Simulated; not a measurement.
# MgS (Fm-3m): H_i (bond centre, by S), q = +1

Aim: the structure, spin and electronic states of H_i (bond centre, by S) in MgS (Fm-3m) with charge +1. The model is a cell of 54 host atoms with 1 H put in.

Program: an electronic-structure code. Level of theory: plane-wave PAW DFT, PBEsol; relaxation and single points of a defect supercell at fixed charge in a uniform background. Results are calculated unless marked as measured.

**1. Starting point**

The cell holds 55 atoms: 27 Mg, 27 S and 1 H. Cell: a = 10.992 Å, b = 10.992 Å, c = 10.992 Å, α = 60.0°, β = 60.0°, γ = 60.0°. It derives from MgS (space group Fm-3m). Nearest the centre at fractional (0.417, 0.583, 0.583): H55 at 0.00 Å, S28 at 1.30 Å, Mg35 at 1.30 Å, Mg51 at 2.90 Å, Mg47 at 2.90 Å, Mg29 at 2.90 Å, Mg33 at 2.90 Å, S16 at 2.90 Å. The cell carries charge +1.

Coordinates:

```xyz
55
Lattice="0.0000 7.7729 7.7729 7.7729 0.0000 7.7729 7.7729 7.7729 0.0000" Properties=species:S:1:pos:R:3 pbc="T T T"
Mg    0.0000    0.0000    0.0000
S     2.5910    2.5910    2.5910
Mg    2.5910    2.5910    0.0000
S     5.1819    5.1819    2.5910
Mg    5.1819    5.1819    0.0000
S     7.7729    7.7729    2.5910
Mg    2.5910    0.0000    2.5910
S     5.1819    2.5910    5.1819
Mg    5.1819    2.5910    2.5910
S     7.7729    5.1819    5.1819
Mg    7.7729    5.1819    2.5910
S    10.3638    7.7729    5.1819
Mg    5.1819    0.0000    5.1819
S     7.7729    2.5910    7.7729
Mg    7.7729    2.5910    5.1819
S    10.3638    5.1819    7.7729
Mg   10.3638    5.1819    5.1819
S    12.9548    7.7729    7.7729
Mg    0.0000    2.5910    2.5910
S     2.5910    5.1819    5.1819
Mg    2.5910    5.1819    2.5910
S     5.1819    7.7729    5.1819
Mg    5.1819    7.7729    2.5910
S     7.7729   10.3638    5.1819
Mg    2.5910    2.5910    5.1819
S     5.1819    5.1819    7.7729
Mg    5.1819    5.1819    5.1819
S     7.7729    7.7729    7.7729
Mg    7.7729    7.7729    5.1819
S    10.3638   10.3638    7.7729
Mg    5.1819    2.5910    7.7729
S     7.7729    5.1819   10.3638
Mg    7.7729    5.1819    7.7729
S    10.3638    7.7729   10.3638
Mg   10.3638    7.7729    7.7729
S    12.9548   10.3638   10.3638
Mg    0.0000    5.1819    5.1819
S     2.5910    7.7729    7.7729
Mg    2.5910    7.7729    5.1819
S     5.1819   10.3638    7.7729
Mg    5.1819   10.3638    5.1819
S     7.7729   12.9548    7.7729
Mg    2.5910    5.1819    7.7729
S     5.1819    7.7729   10.3638
Mg    5.1819    7.7729    7.7729
S     7.7729   10.3638   10.3638
Mg    7.7729   10.3638    7.7729
S    10.3638   12.9548   10.3638
Mg    5.1819    5.1819   10.3638
S     7.7729    7.7729   12.9548
Mg    7.7729    7.7729   10.3638
S    10.3638   10.3638   12.9548
Mg   10.3638   10.3638   10.3638
S    12.9548   12.9548   12.9548
H     9.0683    7.7729    7.7729
```

Screening for the image-charge correction: ε∞ = 5.53, ε0 = 14.81, from a response run on this crystal (DFPT, PBEsol) at that run's own cell.

The cell's shortest repeat is 11.0 Å.

**2. Relaxation, PBEsol**

Random displacements of about 0.05 Å break the site symmetry at the start, so that the relaxation can reach a distorted minimum if there is one. Forces are taken at one point at (¼, ¼, ¼). The cell holds 1 electron fewer than the neutral one, with a uniform background that keeps it neutral on the whole.

The input, qp1.relax/input.yaml:

```yaml
crystal:
  lattice:
    - [0.0, 2.59095128, 2.59095128]
    - [2.59095128, 0.0, 2.59095128]
    - [2.59095128, 2.59095128, 0.0]
  atoms:
    - { symbol: Mg, position: [0.0, 0.0, 0.0] }
    - { symbol: S, position: [0.5, 0.5, 0.5] }
  supercell: [3, 3, 3]
  defects:
    - { interstitial: { symbol: H, position: [0.416667, 0.583333, 0.583333] } }
total_charge: 1
basis:
  ecutwfc: 420
  xc_grid: 2
hamiltonian:
  xc: pbesol
kpoints:
  mp_grid: { grid: [1, 1, 1], shift: [0.25, 0.25, 0.25] }
scf:
  occupations: { method: fixed }
  max_iter: 100
output:
  forces: true
  charged_corrections: { epsilon: 5.53, static_epsilon: 14.81 }
relax:
  f_tol: 0.02
  max_steps: 80
  random_displacement: { amplitude: 0.05, seed: 3388 }
checkpoint:
  write: "../qp1.relax.run"
  compress: false
  write_wavefunctions: true
  write_every: 100000
```

Launch:

```sh
$ dft run input.yaml --threads 4 --pin off --max-ram 7536MiB --backend cpu --events-out ev --progress --plain --runs-dir out
```

Numbers of over 12 decimals in the logs are rounded to 6 here.

Log:

```text
[... repeated set-up lines and file paths are left out, and long positions are rounded to six places ...]
Engine: dft, aarch64-unknown-linux-gnu
Pseudopotentials: kind: paw
Pseudopotential: Mg, paw, valence charge 10, recommended cutoff 420 eV (normal), Mg.paw
Pseudopotential: S, paw, valence charge 6, recommended cutoff 420 eV (normal), S.paw
Pseudopotential: H, paw, valence charge 1, recommended cutoff 420 eV (normal), H.paw
Functional definition: PBEsol
  exchange = pbesol_x
  correlation = pbesol_c
Crystal: 55 atoms, lattice volume = 939.229 Å³
Basis set: ecut = 420 eV, 18197 PW (Γ), exchange–correlation on 150×150×150 points (8 copies of the dense FFT grid, shifted against one another)
Bands: 271, of which v1, the nominal top of the filled ones, is band 216 counted from 1 (215 counted from 0)
Symmetry: 1 space group operations
k-points: 1
Non-local potential: Mg, projectors of the file, l = 0: 3, l = 1: 2, l = 2: 1
Non-local potential: S, projectors of the file, l = 0: 2, l = 1: 2, l = 2: 2
Non-local potential: H, projectors of the file, l = 0: 2, l = 1: 1
PAW form: soft (Blöchl's): semilocal exchange-correlation on the pseudo side does not see the compensation charge
PAW frozen core: Mg, regenerated for the run's functional, and the local potential with it (the file was generated under x = pbe(κ = 0.804, μ = 0.219515), c = pbe(β = 0.066725))
PAW frozen core: S, regenerated for the run's functional, and the local potential with it (the file was generated under x = pbe(κ = 0.804, μ = 0.219515), c = pbe(β = 0.066725))
PAW one-centre angular grid: Mg, 110 points (default); XC on 64 Gauss nodes
PAW one-centre angular grid: S, 110 points (default); XC on 64 Gauss nodes
PAW one-centre angular grid: H, 110 points (default); XC on 64 Gauss nodes
Initial density: superposition of atomic densities (neutral atoms scaled as one to the charged cell's electrons: chi_scale 0, normalization atom), corrected by the library's trained network
Initial wavefunctions: pseudopotential atomic-orbital guess
Functional: x = pbesol(κ = 0.804, μ = 0.123457), c = pbesol(β = 0.046)
SCF iter   1: F=—  HF=-75613.908347 eV  |F-HF|=—  |Δ(HF+E_count)|=         —  Δρ=5.45e-3  dr2=6.37e-1  ethr=1.77e-3  ⟨swp⟩=5.0  Hψ=812  notcnv=0  defer=53
preconditioner: auto → Resta (q_TF=auto, 2.397 Å⁻¹)  ε∞=3.8  [insulator: Δε(μ)=2.473 eV  Ē_g=10.607 eV  n_scr=228 (ndim 8)  ℏωp=17.8 eV  f_vac=0.000  ε∞_Penn≈3.8]
SCF iter   2: F=—  HF=-75613.743752 eV  |F-HF|=—  |Δ(HF+E_count)|=   1.65e-1  Δρ=2.93e-3  dr2=1.62e-1  ethr=1.48e-4  ⟨swp⟩=3.0  Hψ=401  notcnv=0  defer=53
SCF iter   3: F=—  HF=-75613.684160 eV  |F-HF|=—  |Δ(HF+E_count)|=   5.96e-2  Δρ=6.09e-4  dr2=7.04e-3  ethr=3.74e-5  ⟨swp⟩=4.0  Hψ=420  notcnv=0  defer=53
SCF iter   4: F=—  HF=-75613.681960 eV  |F-HF|=—  |Δ(HF+E_count)|=   2.20e-3  Δρ=1.58e-4  dr2=3.41e-4  ethr=1.63e-6  ⟨swp⟩=3.0  Hψ=478  notcnv=0  defer=53
SCF iter   5: F=—  HF=-75613.681928 eV  |F-HF|=—  |Δ(HF+E_count)|=   3.17e-5  Δρ=3.01e-5  dr2=1.16e-5  ethr=7.90e-8  ⟨swp⟩=2.0  Hψ=332  notcnv=0  defer=53
SCF iter   6: F=-75613.681927 eV  HF=-75613.681927 eV  |F-HF|=6.70e-8  |Δ(HF+E_count)|=   6.40e-7  Δρ=7.80e-6  dr2=5.54e-7  ethr=2.31e-9  ⟨swp⟩=4.0  Hψ=792  notcnv=0
SCF 1 converged in 6 iterations: F = -75613.681927 eV  dr2 = 5.54e-7
  greatest PAW one-centre occupation: 1.000 electrons in one spin orbital (limit 2), on the Mg atom at site 34 (counted from 0), in its partial waves of l = 1
relax step   1: F+E_penalty+E_count = -75613.68192705 eV  Δ(F+E_penalty+E_count) = +0.000e0 eV  max|allowed force component| = 8.525e0 eV/Å  Δτ_max = 0.0000 Å  (6 SCF iters, dr2 threshold 1.00e-5 eV, accepted)
[... the SCF cycles and remarks between the steps are left out from here to the last step ...]
relax step   2: F+E_penalty+E_count = -75615.36629159 eV  Δ(F+E_penalty+E_count) = -1.684e0 eV  max|allowed force component| = 4.397e0 eV/Å  Δτ_max = 0.1956 Å  (5 SCF iters, dr2 threshold 1.00e-4 eV, accepted)
relax step   3: F+E_penalty+E_count = -75616.05654243 eV  Δ(F+E_penalty+E_count) = -6.903e-1 eV  max|allowed force component| = 2.932e0 eV/Å  Δτ_max = 0.2000 Å  (4 SCF iters, dr2 threshold 1.00e-4 eV, accepted)
relax step   4: F+E_penalty+E_count = -75616.41443892 eV  Δ(F+E_penalty+E_count) = -3.579e-1 eV  max|allowed force component| = 1.546e0 eV/Å  Δτ_max = 0.1916 Å  (4 SCF iters, dr2 threshold 1.00e-4 eV, accepted)
relax step   5: F+E_penalty+E_count = -75616.60150731 eV  Δ(F+E_penalty+E_count) = -1.871e-1 eV  max|allowed force component| = 7.269e-1 eV/Å  Δτ_max = 0.1970 Å  (4 SCF iters, dr2 threshold 1.00e-4 eV, accepted)
relax step   6: F+E_penalty+E_count = -75616.72332662 eV  Δ(F+E_penalty+E_count) = -1.218e-1 eV  max|allowed force component| = 4.758e-1 eV/Å  Δτ_max = 0.2000 Å  (4 SCF iters, dr2 threshold 1.00e-4 eV, accepted)
relax step   7: F+E_penalty+E_count = -75616.79191818 eV  Δ(F+E_penalty+E_count) = -6.859e-2 eV  max|allowed force component| = 1.892e-1 eV/Å  Δτ_max = 0.2000 Å  (4 SCF iters, dr2 threshold 5.00e-5 eV, accepted)
relax step   8: F+E_penalty+E_count = -75616.80947599 eV  Δ(F+E_penalty+E_count) = -1.756e-2 eV  max|allowed force component| = 7.464e-2 eV/Å  Δτ_max = 0.1126 Å  (5 SCF iters, dr2 threshold 5.66e-6 eV, accepted)
relax step   9: F+E_penalty+E_count = -75616.81455450 eV  Δ(F+E_penalty+E_count) = -5.079e-3 eV  max|allowed force component| = 3.583e-2 eV/Å  Δτ_max = 0.0262 Å  (5 SCF iters, dr2 threshold 8.67e-7 eV, accepted)
relax step  10: F+E_penalty+E_count = -75616.81422734 eV  Δ(F+E_penalty+E_count) = +3.272e-4 eV  max|allowed force component| = 5.779e-2 eV/Å  Δτ_max = 0.0280 Å  (5 SCF iters, rejected (line search))
SCF iter   1: F=—  HF=-75616.815279 eV  |F-HF|=—  |Δ(HF+E_count)|=         —  Δρ=3.52e-4  dr2=8.13e-4  ethr=1.84e-6  ⟨swp⟩=5.0  Hψ=622  notcnv=0  defer=53
SCF iter   2: F=—  HF=-75616.815144 eV  |F-HF|=—  |Δ(HF+E_count)|=   1.35e-4  Δρ=1.90e-4  dr2=2.39e-4  ethr=1.88e-7  ⟨swp⟩=2.0  Hψ=379  notcnv=0  defer=53
SCF iter   3: F=—  HF=-75616.815089 eV  |F-HF|=—  |Δ(HF+E_count)|=   5.48e-5  Δρ=1.66e-5  dr2=2.88e-6  ethr=5.52e-8  ⟨swp⟩=2.0  Hψ=396  notcnv=0  defer=47
SCF iter   4: F=—  HF=-75616.814842 eV  |F-HF|=—  |Δ(HF+E_count)|=   2.48e-4  Δρ=5.51e-6  dr2=2.91e-7  ethr=6.67e-10  ⟨swp⟩=2.0  Hψ=413  notcnv=0  defer=47
SCF iter   5: F=-75616.814842 eV  HF=-75616.814842 eV  |F-HF|=6.49e-9  |Δ(HF+E_count)|=   1.59e-8  Δρ=9.62e-7  dr2=1.52e-8  ethr=2.31e-11  ⟨swp⟩=4.0  Hψ=800  notcnv=0
SCF 11 converged in 5 iterations: F = -75616.814842 eV  dr2 = 1.52e-8
relax step  11: F+E_penalty+E_count = -75616.81484161 eV  Δ(F+E_penalty+E_count) = -2.871e-4 eV  max|allowed force component| = 1.327e-2 eV/Å  Δτ_max = 0.0124 Å  (5 SCF iters, accepted)
NSCF: frozen V_eff on 1 k-points
the band table was solved once a step of the walk had ended and its energy, with any forces and stress, was formed, with the checks that follow a solve (1123 applications of the Hamiltonian). They found nothing against the state; [...]
SCF converged after 5 iterations
Free energy (F): -75616.814842 eV
Harris-Foulkes:  -75616.814842 eV  (|F-HF|=6.49e-9)
Internal energy: -75616.814842 eV  (E = F + TS)
E sigma→0 (E₀):  -75616.814842 eV
Fermi energy:    6.494948 eV
--- Per-component energies (eV) ---
  E_band       = -8862.671479
  E_kinetic    = 5016.692936
  E_local      = -44834.711852  (includes V_loc(G=0)·N_el)
  E_nonlocal   = 3353.320640
  E_hartree    = 15950.378231
  E_xc         = -3417.281117
  E_vxc        = -3426.527926  (∫ρ·V_xc dr)
  E_paw        = -23374.455130  (= ΣΔE_a)
  E_vpaw       = -872.200658  (= ΣTr[D̂ρ^β])
  E_aug_tail   = -0.001101  (compensation charges beyond the density's cutoff)
  E_ewald      = -28314.019361
  E_core_change = 3.261912  (= ΣΔE_core)
  E_smearing   = -0.000000  (= −TS)
  E_closure    = -0.000000  (closes the sum)
  E_deformation_potential = 13.695872  (in the stress; not in F)
  Σ components = -75616.814842   (vs F -75616.814842, Δ=0.00e0)
--- Forces (eV/Å), atoms counted from 1 ---
  atom   1  Mg     0.00742252    -0.00361677    -0.00295579
  atom   2  S     -0.00149371     0.00353636    -0.00111365
  [... 9 atoms left out ...]
  atom  12  S     -0.00327162    -0.00092428     0.00578707
  [... 15 atoms left out ...]
  atom  28  S      0.01142761    -0.00934647     0.00884963
  atom  29  Mg    -0.00110174     0.00283021    -0.00851834
  atom  30  S     -0.00171716    -0.00387858     0.00226635
  [... 2 atoms left out ...]
  atom  33  Mg    -0.00509776    -0.01018436     0.00239449
  atom  34  S     -0.00438190     0.00504331    -0.00911916
  atom  35  Mg     0.00673995     0.00371538    -0.00158267
  [... 11 atoms left out ...]
  atom  47  Mg    -0.00304870     0.01107203     0.00056818
  [... 3 atoms left out ...]
  atom  51  Mg    -0.00627778     0.00169562     0.01205704
  [... 3 atoms left out ...]
  atom  55  H     -0.00516992     0.00411655    -0.00690100
  max |Σ_I F_I| component: 1.58e-5 eV/Å
--- Charged-cell corrections in eV (Makov–Payne, q = +1.000 e, ε = 14.810) ---
  F (periodic)     = -75616.814842  (uncorrected; the corrections below are reported, never added to it)
  E_corr1          = +0.143378  (monopole, q²α_M/2εL)
  F Makov-Payne    = -75616.671464  (F + E_corr1; no measured alignment; for a localised charge, not one spread in a band: unchecked)
  no potential alignment in this run, which stands beside a crystal: run the host's input off dft write-host-input, and read the two finished runs by dft place-levels (neither reads a slab, a wire or a sheet, whose cell leaves a vacuum)
--- Band table (eV) ---
  k-point 0: bands = ["-67.9198", "-67.9155", "-67.9072", "-67.9035", [... 263 left out ...] "13.8063", "13.8211", "13.9436", "13.9843"]
--- Relaxed structure (11 steps of the walk, 10 accepted, 0 SCFs on fresh bases) ---
  F+E_penalty+E_count = -75616.81484161 eV   max|allowed force component| = 1.327e-2 eV/Å
  atoms:
    - { symbol: Mg, position: [-0.001801, 0.002235, 0.001832] }
    - { symbol: S, position: [0.165433, 0.163599, 0.169129] }
    [... 9 atoms left out ...]
    - { symbol: S, position: [0.161913, 0.497583, 0.837951] }
    [... 15 atoms left out ...]
    - { symbol: S, position: [0.499596, 0.501637, 0.503291] }
    - { symbol: Mg, position: [0.320961, 0.327805, 0.678641] }
    - { symbol: S, position: [0.495131, 0.499707, 0.834847] }
    [... 2 atoms left out ...]
    - { symbol: Mg, position: [0.327325, 0.669210, 0.331150] }
    - { symbol: S, position: [0.497306, 0.820954, 0.500976] }
    - { symbol: Mg, position: [0.308141, 0.671748, 0.692358] }
    [... 11 atoms left out ...]
    - { symbol: Mg, position: [0.669155, 0.328047, 0.672912] }
    [... 3 atoms left out ...]
    - { symbol: Mg, position: [0.688644, 0.671730, 0.311877] }
    [... 3 atoms left out ...]
    - { symbol: H, position: [0.496274, 0.635248, 0.499923] }
```

Run time: 1.7 min. Hardware: 4 threads of Arm Neoverse V1, shared host; peak memory 1.6 GiB.

Step by step:

```csv
step,energy less that of the first step (eV),largest force component (eV/Å)
1,0.0000,8.5248
2,-1.6844,4.3968
3,-2.3746,2.9319
4,-2.7325,1.5459
5,-2.9196,0.7269
6,-3.0414,0.4758
7,-3.1100,0.1892
8,-3.1275,0.0746
9,-3.1326,0.0358
10,-3.1323,0.0578
11,-3.1329,0.0133
```

Relaxation step 10 was tried and not accepted.

The atoms that moved most (Å, from the sites as typed, ahead of the random displacement, the mean shift of all atoms taken out):

```csv
atom,dx,dy,dz,length
H55,-0.247,-0.029,1.025,1.055
Mg35,0.237,0.005,-0.154,0.282
Mg51,-0.130,0.005,0.213,0.250
S34,-0.091,-0.013,-0.114,0.147
Mg29,0.048,-0.002,-0.136,0.144
Mg45,-0.112,-0.002,0.024,0.115
S18,0.081,0.003,-0.011,0.082
Mg47,0.005,0.069,-0.019,0.071
```

The largest force component ends at 0.0133 eV/Å, within the tolerance of 0.02 eV/Å. The energy fell by 3.13 eV, counted from the randomly displaced start.

Neighbours of H55 at the end:

```csv
atom,distance (Å)
S28,1.433
S34,2.053
Mg51,2.134
Mg35,2.135
Mg33,3.015
Mg47,3.067
S32,3.152
S16,3.152
S46,3.203
S30,3.203
```

(Part 1 of 2 ends here.)

[Logs are printed without paths, hosts, clocks, repeated set-up lines and the standing remarks that a program may print on its own settings, such as how far it seeks lower states.]

[Hosts, paths, dates, database ids (printed as entryN), source tags and the programs' standing remarks are cut or masked in the printed files.]

[A defect's name tells the site on which it was built; relaxed atoms can leave that site.]

[For some hosts the program warned that the k-mesh of the response run may be too coarse for force constants and the static dielectric constant; such warnings are not shown here.]
